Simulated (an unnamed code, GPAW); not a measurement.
# Optical response of a layer of TiSeS (model structure)

Wanted: the polarisability per area and the absorbance of a TiSeS (model structure) sheet. The cell was made here by substitution or stacking, whether or not such a phase is known. The cell is first relaxed with the unnamed code.

Calculated with GPAW 26.7.0; DFT, revPBE, plane-wave PAW (GPAW data sets), scalar-relativistic, RPA, optical limit.

## Step 1: The structure

The cell holds 3 atoms: 1 Se, 1 Ti and 1 S. Cell: a = 3.955 Å, b = 3.955 Å, c = 30.186 Å, α = 90.0°, β = 90.0°, γ = 120.0°. All Sn replaced by Ti in a single layer of SnSeS. Vacuum lies along c. The height across the vacuum is the one that the program set for its solve, not the one typed.

Coordinates:

```cif
data_structure
_symmetry_space_group_name_H-M 'P 1'
_symmetry_Int_Tables_number 1
_cell_length_a 3.9554
_cell_length_b 3.9554
_cell_length_c 30.1856
_cell_angle_alpha 90.000
_cell_angle_beta 90.000
_cell_angle_gamma 120.000
_cell_volume 409.00
loop_
_atom_site_label
_atom_site_type_symbol
_atom_site_fract_x
_atom_site_fract_y
_atom_site_fract_z
_atom_site_occupancy
Se1 Se 0.00000 0.00000 0.36819 1
Ti2 Ti 0.33333 0.66667 0.31276 1
S3 S 0.66667 0.33333 0.26242 1
```

## Step 2: Relaxation

The structure was built or cut out here, so it is relaxed before any spectrum is computed.

This step: DFT, revPBE, plane-wave PAW, default files, scalar-relativistic, relaxation (unnamed code).

Input file input.yaml:

```yaml
crystal:
  lattice:
    - [3.9554440016, 5.8e-09, 0.0]
    - [-1.9777220058, 3.4255149857, 0.0]
    - [0.0, 0.0, 19.0352208]
  atoms:
    - { symbol: Se, position: [0.0, 0.0, 0.58386608] }
    - { symbol: Ti, position: [0.3333333333, 0.6666666667, 0.49596663] }
    - { symbol: S, position: [0.6666666667, 0.3333333333, 0.41613392] }
  periodic: [true, true, false]
kpoints:
  mp_grid: { grid: [7, 7, 1] }
scf:
  occupations: { method: fermi_dirac, width: 0.05 }
hamiltonian:
  xc: revpbe
output:
  forces: true
  stress: true
relax:
  f_tol: 0.02
  max_steps: 50
  cell: {}
```

Command:

```console
$ dft run input.yaml --threads 1 --pin off --max-ram 4096MiB --backend cpu --events-out ev --progress --plain --runs-dir out
```

Numbers of over 12 decimals in the logs are rounded to 6 here.

Output:

```text
Warning: crystal.periodic: the lattice vector that does not repeat stood 0.000° off the slab's normal, 19.035 Å along it as the deck builds it. The run solves the slab on a vector along the normal, 30.186 Å long, with every atom where it was (on the deck's vector they left 15.84 Å outside them, and the widest stretch free of ions among them is 1.67 Å). A fractional position that the run reports is one of the run's ce [...]
crystal.periodic: the lattice vector that does not repeat stood 0.000° off the slab's normal, 19.035 Å along it as the deck builds it. The run solves the slab on a vector along the normal, 30.186 Å long, with every atom where it was (on the deck's vector they left 15.84 Å outside them, and the widest stretch free of ions among them is 1.67 Å). A fractional position that the run reports is one of the run's cell, which [...]
Engine: dft, aarch64-unknown-linux-gnu
Pseudopotentials: kind: paw
Pseudopotential: Se, paw, valence charge 16, recommended cutoff 420 eV (normal), Se.paw
Pseudopotential: Ti, paw, valence charge 12, recommended cutoff 420 eV (normal), Ti.paw
Pseudopotential: S, paw, valence charge 6, recommended cutoff 420 eV (normal), S.paw
Functional definition: revPBE
  parameter kappa = 1.245
  parameter beta = 0.066725
  exchange = pbe_x(kappa = kappa, mu = beta*pi^2/3)
  correlation = pbe_c(beta = beta)
Crystal: 3 atoms, lattice volume = 408.998 Å³
Basis set: ecut = 420 eV, 8105 PW (Γ), exchange–correlation on 54×54×432 points (8 copies of the dense FFT grid, shifted against one another)
Bands: 21, of which v1, the nominal top of the filled ones, is band 17 counted from 1 (16 counted from 0)
Symmetry: 6 space group operations
Space group: P3m1 (ITA 156), of the structure as read, at distance tolerance 7.4e-5 Å
k-points: 8 of 49 (time reversal used)
Non-local potential: Se, projectors of the file, l = 0: 2, l = 1: 2, l = 2: 3, l = 3: 1
Non-local potential: Ti, projectors of the file, l = 0: 3, l = 1: 2, l = 2: 3, l = 3: 1
Non-local potential: S, projectors of the file, l = 0: 2, l = 1: 2, l = 2: 2
PAW form: soft (Blöchl's): semilocal exchange-correlation on the pseudo side does not see the compensation charge
PAW frozen core: Se, regenerated for the run's functional, and the local potential with it (the file was generated under x = pbe(κ = 0.804, μ = 0.219515), c = pbe(β = 0.066725))
PAW frozen core: Ti, regenerated for the run's functional, and the local potential with it (the file was generated under x = pbe(κ = 0.804, μ = 0.219515), c = pbe(β = 0.066725))
PAW frozen core: S, regenerated for the run's functional, and the local potential with it (the file was generated under x = pbe(κ = 0.804, μ = 0.219515), c = pbe(β = 0.066725))
PAW one-centre angular grid: Se, 590 points (default); XC on 64 Gauss nodes
PAW one-centre angular grid: Ti, 590 points (default); XC on 64 Gauss nodes
PAW one-centre angular grid: S, 110 points (default); XC on 64 Gauss nodes
Initial density: superposition of atomic densities (neutral atoms: chi_scale 0, normalization atom), corrected by the library's trained network
Initial wavefunctions: pseudopotential atomic-orbital guess
Functional: x = revpbe(κ = 1.245, μ = 0.219515), c = pbe(β = 0.066725)
SCF iter   1: F=—  HF=-8883.083379 eV  |F-HF|=—  |Δ(HF+E_count)|=         —  Δρ=1.74e-3  dr2=6.17e-2  ethr=1.77e-3  ⟨swp⟩=9.8  Hψ=1029  notcnv=0
preconditioner: auto → LDOS  [insulator: Δε(μ)=0.305 eV  Ē_g=5.302 eV  σ=0.050 eV  W_gap=0.89  n_scr=16 (ndim 8)  ℏωp=7.3 eV  f_vac=0.773  D(μ)=0.27/eV (n_scr^D=2)  ε∞_Penn≈2.9  β→1.0]
SCF iter   2: F=—  HF=-8883.102145 eV  |F-HF|=—  |Δ(HF+E_count)|=   1.88e-2  Δρ=2.69e-3  dr2=2.31e-1  ethr=1.81e-4  ⟨swp⟩=2.6  Hψ=338  notcnv=0  recentre
SCF iter   3: F=—  HF=-8883.081440 eV  |F-HF|=—  |Δ(HF+E_count)|=   2.07e-2  Δρ=8.00e-4  dr2=9.76e-3  ethr=1.81e-4  ⟨swp⟩=2.5  Hψ=258  notcnv=0
SCF iter   4: F=—  HF=-8883.081850 eV  |F-HF|=—  |Δ(HF+E_count)|=   4.10e-4  Δρ=6.34e-4  dr2=4.44e-3  ethr=2.87e-5  ⟨swp⟩=2.8  Hψ=250  notcnv=0
SCF iter   5: F=—  HF=-8883.081485 eV  |F-HF|=—  |Δ(HF+E_count)|=   3.66e-4  Δρ=1.10e-4  dr2=9.98e-5  ethr=1.31e-5  ⟨swp⟩=2.0  Hψ=193  notcnv=0
SCF iter   6: F=—  HF=-8883.081530 eV  |F-HF|=—  |Δ(HF+E_count)|=   4.58e-5  Δρ=2.41e-5  dr2=3.30e-6  ethr=2.93e-7  ⟨swp⟩=3.4  Hψ=322  notcnv=0
SCF iter   7: F=—  HF=-8883.081532 eV  |F-HF|=—  |Δ(HF+E_count)|=   1.73e-6  Δρ=1.68e-5  dr2=2.09e-6  ethr=9.69e-9  ⟨swp⟩=3.0  Hψ=283  notcnv=0
SCF iter   8: F=-8883.081532 eV  HF=-8883.081532 eV  |F-HF|=5.59e-8  |Δ(HF+E_count)|=   2.13e-7  Δρ=2.52e-6  dr2=5.26e-8  ethr=2.94e-10  ⟨swp⟩=4.9  Hψ=843  notcnv=0
SCF 1 converged in 8 iterations: F = -8883.081532 eV  dr2 = 5.26e-8
  greatest PAW one-centre occupation: 1.000 electrons in one spin orbital (limit 2), on the Se atom at site 0 (counted from 0), in its partial waves of l = 2
relax step   1: F+E_penalty+E_count = -8883.08153242 eV  Δ(F+E_penalty+E_count) = +0.000e0 eV  max|allowed force component| = 2.185e0 eV/Å  Δτ_max = 0.0000 Å  P = -9.134 N/m  Ω = 408.998 Å³  fix = [c, alpha, beta]  reactions: c -0.000 N/m  (8 SCF iters, dr2 threshold 1.00e-7 eV, accepted)
Crystal: 3 atoms, lattice volume = 398.250 Å³
Basis set: ecut = 420 eV, 7877 PW (Γ), exchange–correlation on 54×54×432 points (8 copies of the dense FFT grid, shifted against one another)
Initial density: handed on by an earlier stage of this run
Initial wavefunctions: those handed on with the density
iter 1 solved again at ethr=6.97e-4 eV; its pass at ethr=3.10e-3 eV (dr2=2.37e-1 eV) is discarded
SCF iter   1: F=—  HF=-8883.812526 eV  |F-HF|=—  |Δ(HF+E_count)|=         —  Δρ=4.59e-3  dr2=2.39e-1  ethr=6.97e-4  ⟨swp⟩=1.8  Hψ=1358  notcnv=0
preconditioner: auto → LDOS  [insulator: Δε(μ)=0.339 eV  Ē_g=5.654 eV  σ=0.050 eV  W_gap=0.93  n_scr=16 (ndim 8)  ℏωp=7.4 eV  f_vac=0.784  D(μ)=0.14/eV (n_scr^D=2)  ε∞_Penn≈2.7  β→1.0]
SCF iter   2: F=—  HF=-8883.843962 eV  |F-HF|=—  |Δ(HF+E_count)|=   3.14e-2  Δρ=5.92e-3  dr2=4.47e-1  ethr=6.97e-4  ⟨swp⟩=3.6  Hψ=322  notcnv=0  defer=1
preconditioner: auto → none  [insulator: Δε(μ)=0.653 eV  Ē_g=5.914 eV  σ=0.050 eV  W_gap=1.00  n_scr=16 (ndim 8)  ℏωp=7.4 eV  f_vac=0.783  D(μ)=0.01/eV (n_scr^D=0)  ε∞_Penn≈2.6  β→0.5]
SCF iter   3: F=—  HF=-8883.783713 eV  |F-HF|=—  |Δ(HF+E_count)|=   6.02e-2  Δρ=8.07e-4  dr2=2.71e-3  ethr=6.97e-4  ⟨swp⟩=2.1  Hψ=255  notcnv=0
SCF iter   4: F=—  HF=-8883.785427 eV  |F-HF|=—  |Δ(HF+E_count)|=   1.71e-3  Δρ=1.27e-3  dr2=3.16e-2  ethr=7.98e-6  ⟨swp⟩=3.4  Hψ=350  notcnv=0
[...]
SCF iter   3: F=—  HF=-8884.218476 eV  |F-HF|=—  |Δ(HF+E_count)|=   1.05e-1  Δρ=2.16e-3  dr2=4.18e-2  ethr=1.16e-3  ⟨swp⟩=2.2  Hψ=284  notcnv=0
SCF iter   4: F=—  HF=-8884.218890 eV  |F-HF|=—  |Δ(HF+E_count)|=   4.15e-4  Δρ=1.34e-3  dr2=6.77e-2  ethr=1.23e-4  ⟨swp⟩=3.1  Hψ=334  notcnv=0
SCF iter   5: F=—  HF=-8884.212824 eV  |F-HF|=—  |Δ(HF+E_count)|=   6.07e-3  Δρ=9.23e-4  dr2=5.44e-3  ethr=1.23e-4  ⟨swp⟩=2.5  Hψ=266  notcnv=0
SCF iter   6: F=—  HF=-8884.212343 eV  |F-HF|=—  |Δ(HF+E_count)|=   4.82e-4  Δρ=3.17e-4  dr2=4.26e-4  ethr=1.60e-5  ⟨swp⟩=1.9  Hψ=231  notcnv=0
SCF iter   7: F=—  HF=-8884.212405 eV  |F-HF|=—  |Δ(HF+E_count)|=   6.21e-5  Δρ=1.88e-4  dr2=1.92e-4  ethr=1.25e-6  ⟨swp⟩=3.4  Hψ=330  notcnv=0
SCF iter   8: F=—  HF=-8884.212428 eV  |F-HF|=—  |Δ(HF+E_count)|=   2.29e-5  Δρ=7.76e-5  dr2=3.25e-5  ethr=5.66e-7  ⟨swp⟩=1.9  Hψ=178  notcnv=0
SCF iter   9: F=—  HF=-8884.212426 eV  |F-HF|=—  |Δ(HF+E_count)|=   1.80e-6  Δρ=1.55e-5  dr2=1.35e-6  ethr=9.57e-8  ⟨swp⟩=3.0  Hψ=282  notcnv=0
SCF iter  10: F=-8884.212426 eV  HF=-8884.212426 eV  |F-HF|=3.91e-8  |Δ(HF+E_count)|=   1.42e-7  Δρ=4.16e-6  dr2=8.41e-8  ethr=8.82e-10  ⟨swp⟩=6.8  Hψ=752  notcnv=0
SCF 3 converged in 10 iterations: F = -8884.212426 eV  dr2 = 8.41e-8
relax step   3: F+E_penalty+E_count = -8884.21242631 eV  Δ(F+E_penalty+E_count) = -4.295e-1 eV  max|allowed force component| = 7.988e-1 eV/Å  Δτ_max = 0.1165 Å  P = -2.039 N/m  Ω = 359.900 Å³  energy of the carried Pulay correction = +3.467e-4 eV  fix = [c, alpha, beta]  reactions: c -0.000 N/m  (10 SCF iters, dr2 threshold 3.00e-7 eV, accepted)
[...]
relax step   4: F+E_penalty+E_count = -8884.36915863 eV  Δ(F+E_penalty+E_count) = -1.567e-1 eV  max|allowed force component| = 6.347e-1 eV/Å  Δτ_max = 0.0996 Å  P = -0.840 N/m  Ω = 335.528 Å³  energy of the carried Pulay correction = +5.358e-4 eV  fix = [c, alpha, beta]  reactions: c -0.000 N/m  (7 SCF iters, dr2 threshold 3.00e-7 eV, accepted)
[...]
relax step   5: F+E_penalty+E_count = -8884.41556528 eV  Δ(F+E_penalty+E_count) = -4.641e-2 eV  max|allowed force component| = 2.378e-1 eV/Å  Δτ_max = 0.1074 Å  P = +0.093 N/m  Ω = 316.774 Å³  energy of the carried Pulay correction = +6.901e-4 eV  fix = [c, alpha, beta]  reactions: c +0.000 N/m  (7 SCF iters, dr2 threshold 3.00e-7 eV, accepted)
[...]
relax step   6: F+E_penalty+E_count = -8884.42016937 eV  Δ(F+E_penalty+E_count) = -4.604e-3 eV  max|allowed force component| = 4.071e-2 eV/Å  Δτ_max = 0.0322 Å  P = -0.068 N/m  Ω = 321.161 Å³  energy of the carried Pulay correction = +6.533e-4 eV  fix = [c, alpha, beta]  reactions: c -0.000 N/m  (6 SCF iters, dr2 threshold 3.00e-7 eV, accepted)
[...]
relax step   7: F+E_penalty+E_count = -8884.42044396 eV  Δ(F+E_penalty+E_count) = -2.746e-4 eV  max|allowed force component| = 9.961e-4 eV/Å  Δτ_max = 0.0057 Å  P = -0.009 N/m  Ω = 320.171 Å³  energy of the carried Pulay correction = +6.615e-4 eV  fix = [c, alpha, beta]  reactions: c -0.000 N/m  (5 SCF iters, dr2 threshold 1.04e-7 eV, accepted)
Basis set: ecut = 420 eV, 6239 PW (Γ), exchange–correlation on 48×48×432 points (8 copies of the dense FFT grid, shifted against one another)
Initial wavefunctions: pseudopotential atomic-orbital guess (no wavefunctions were taken with the density)
iter 1 solved again at ethr=1.53e-6 eV; its pass at ethr=3.10e-3 eV (dr2=5.20e-4 eV) is discarded
SCF iter   1: F=—  HF=-8884.418937 eV  |F-HF|=—  |Δ(HF+E_count)|=         —  Δρ=9.69e-5  dr2=3.67e-6  ethr=1.53e-6  ⟨swp⟩=5.0  Hψ=1697  notcnv=0
preconditioner: auto → LDOS  [insulator: Δε(μ)=0.591 eV  Ē_g=6.757 eV  σ=0.050 eV  W_gap=0.68  n_scr=18 (ndim 8)  ℏωp=8.3 eV  f_vac=0.777  D(μ)=1.13/eV (n_scr^D=6)  ε∞_Penn≈2.5  β→1.0]
SCF iter   2: F=—  HF=-8884.418884 eV  |F-HF|=—  |Δ(HF+E_count)|=   5.24e-5  Δρ=2.72e-5  dr2=2.43e-6  ethr=1.08e-8  ⟨swp⟩=3.4  Hψ=388  notcnv=0
SCF iter   3: F=—  HF=-8884.418938 eV  |F-HF|=—  |Δ(HF+E_count)|=   5.38e-5  Δρ=1.29e-5  dr2=5.94e-7  ethr=7.16e-9  ⟨swp⟩=2.9  Hψ=349  notcnv=0
SCF iter   4: F=—  HF=-8884.418939 eV  |F-HF|=—  |Δ(HF+E_count)|=   2.41e-7  Δρ=1.88e-6  dr2=7.72e-9  ethr=1.75e-9  ⟨swp⟩=3.4  Hψ=347  notcnv=0
SCF iter   5: F=—  HF=-8884.418939 eV  |F-HF|=—  |Δ(HF+E_count)|=   5.46e-8  Δρ=5.58e-7  dr2=8.20e-10  ethr=2.27e-11  ⟨swp⟩=3.1  Hψ=364  notcnv=0
SCF iter   6: F=—  HF=-8884.418939 eV  |F-HF|=—  |Δ(HF+E_count)|=   1.36e-8  Δρ=1.88e-7  dr2=1.47e-10  ethr=2.41e-12  ⟨swp⟩=4.2  Hψ=429  notcnv=0
SCF iter   7: F=—  HF=-8884.418939 eV  |F-HF|=—  |Δ(HF+E_count)|=   3.51e-9  Δρ=9.63e-8  dr2=1.06e-10  ethr=1.00e-12  ⟨swp⟩=2.4  Hψ=227  notcnv=0
SCF iter   8: F=-8884.418939 eV  HF=-8884.418939 eV  |F-HF|=3.77e-10  |Δ(HF+E_count)|=  3.89e-10  Δρ=3.30e-8  dr2=7.24e-12  ethr=1.00e-12  ⟨swp⟩=8.0  Hψ=1025  notcnv=0
SCF 8 converged in 8 iterations: F = -8884.418939 eV  dr2 = 7.24e-12
relax step   8: F+E_penalty+E_count = -8884.41893858 eV  Δ(F+E_penalty+E_count) = +1.505e-3 eV  max|allowed force component| = 1.662e-3 eV/Å  Δτ_max = 0.0000 Å  P = -0.004 N/m  Ω = 320.171 Å³  fix = [c, alpha, beta]  reactions: c -0.000 N/m  stress off target by 3.71e-3 N/m on what of the cell is left free  SCF on the basis re-selected at this cell (its energy is not comparable with the rows above)  (8 SCF iters)
basis re-selected at this cell: Δ(F+E_penalty+E_count) = +1.505e-3 eV, ΔP = +0.005 N/m vs the last step (what re-selecting the basis moved, of the pressure what is left beyond the Pulay correction that the steps carried, after the strain that the cell walked since its last selection, with what the two solves' SCF thresholds leave and, on support functions, any second-order correction that the steps lacked; it is no measure of the basis error at this ecutwfc). The dense FFT grid was sized anew with the basis: this SCF ran on 24×24×216 points, the steps before it on 27×27×216, so part of this shift can come from that change (see relax.cell in the input reference). [rest of the remark cut]
SCF converged after 8 iterations
Free energy (F): -8884.418939 eV
Harris-Foulkes:  -8884.418939 eV  (|F-HF|=3.77e-10)
Internal energy: -8884.410274 eV  (E = F + TS)
E sigma→0 (E₀):  -8884.414606 eV
Entropy (-TS):   -0.008665 eV (-2.888 meV/atom)
Fermi energy:    -5.354185 eV
--- Per-component energies (eV) ---
  E_band       = -1057.860452
  E_kinetic    = 495.511133
  E_local      = -63898.339242  (includes V_loc(G=0)·N_el)
  E_nonlocal   = -563.430475
  E_hartree    = 31584.340838
  E_xc         = -299.443309
  E_vxc        = -307.623692  (∫ρ·V_xc dr)
  E_paw        = -3567.038127  (= ΣΔE_a)
  E_vpaw       = 47.340424  (= ΣTr[D̂ρ^β])
  E_aug_tail   = -0.000478  (compensation charges beyond the density's cutoff)
  E_ewald      = 27364.252126
  E_core_change = -0.262739  (= ΣΔE_core)
  E_smearing   = -0.008665  (= −TS)
  E_closure    = -0.000000  (closes the sum)
  Σ components = -8884.418939   (vs F -8884.418939, Δ=0.00e0)
--- Forces (eV/Å), atoms counted from 1 ---
  atom   1  Se     0.00000000    -0.00000000     0.00166170
  atom   2  Ti    -0.00000000     0.00000000    -0.00130946
  atom   3  S     -0.00000000     0.00000000    -0.00035212
  max |Σ_I F_I| component: 1.17e-7 eV/Å
--- 2D stress c σ (N/m, compression-positive) ---
       -0.003712      -0.000000      -0.000000
       -0.000000      -0.003712      -0.000000
       -0.000000      -0.000000      -0.000000
  P = ½ c Tr σ = -0.0037 N/m
--- Relaxed structure (7 steps of the walk, 7 accepted, 1 SCFs on fresh bases) ---
  F+E_penalty+E_count = -8884.41893858 eV   max|allowed force component| = 1.662e-3 eV/Å   (the final SCF, on the basis selected at the relaxed cell)
  cell:  # Å, volume = 320.1708 Å³
    - [3.499656, 5.119941188014623e-9, 0]
    - [-1.749828, 3.030791, 0]
    - [0, 0, 30.185637]
  atoms:
    - { symbol: Se, position: [2.3024130706842956e-18, 4.6048261320338595e-19, 0.365365] }
    - { symbol: Ti, position: [0.333333, 0.666667, 0.311249] }
    - { symbol: S, position: [0.666667, 0.333333, 0.266750] }
```

Wall time 54 s (1 thread of Arm Neoverse V1, shared host); peak memory 0.51 GiB.

With the open boundary the program solves in a cell lengthened to 30.2 Å along the normal; volumes below are of that cell.

Step by step:

| step | energy less that of the first step (eV) | largest force component (eV/Å) | volume (Å³) |
| --- | --- | --- | --- |
| 1 | 0.0000 | 2.1848 | 409.00 |
| 2 | -0.7014 | 0.9426 | 398.25 |
| 3 | -1.1309 | 0.7988 | 359.90 |
| 4 | -1.2876 | 0.6347 | 335.53 |
| 5 | -1.3340 | 0.2378 | 316.77 |
| 6 | -1.3386 | 0.0407 | 321.16 |
| 7 | -1.3389 | 0.0010 | 320.17 |
| 8* | -1.3374 | 0.0017 | 320.17 |

Relaxation steps marked * repeat the geometry before them on a plane-wave basis chosen anew for their cell, so energy and pressure can jump there.

Forces are held to the 6 operations that the run works with; a distortion that breaks them can't arise in this run.

| cell as run | before | after | change |
| --- | --- | --- | --- |
| a (Å) | 3.955 | 3.500 | -11.5 % |
| b (Å) | 3.955 | 3.500 | -11.5 % |

The atoms that moved most (Å, along periodic axes as changes of fractional coordinates times the final cell, across vacuum about the mean position):

| atom | dx | dy | dz | length |
| --- | --- | --- | --- | --- |
| S3 | 0.000 | 0.000 | 0.131 | 0.131 |
| Se1 | 0.000 | 0.000 | -0.085 | 0.085 |
| Ti2 | 0.000 | 0.000 | -0.046 | 0.046 |

Final coordinates:

```
Se Ti S
1.0
     3.49966    0.00000    0.00000
    -1.74983    3.03079    0.00000
     0.00000    0.00000   30.18564
Se Ti S
1 1 1
Direct
  0.00000 0.00000 0.36536
  0.33333 0.66667 0.31125
  0.66667 0.33333 0.26675
```

The relaxation ends with a largest force component of 0.0017 eV/Å.

(Part 1 of 2 ends here.)

[Machine, clock and banner lines and Python warnings are left out of the logs.]

[Logs are printed without paths, hosts, clocks, repeated set-up lines and the standing remarks that a program may print on its own settings, such as how far it seeks lower states.]

[Hosts, paths, dates, database ids (printed as entryN), source tags and the programs' standing remarks are cut or masked in the printed files.]
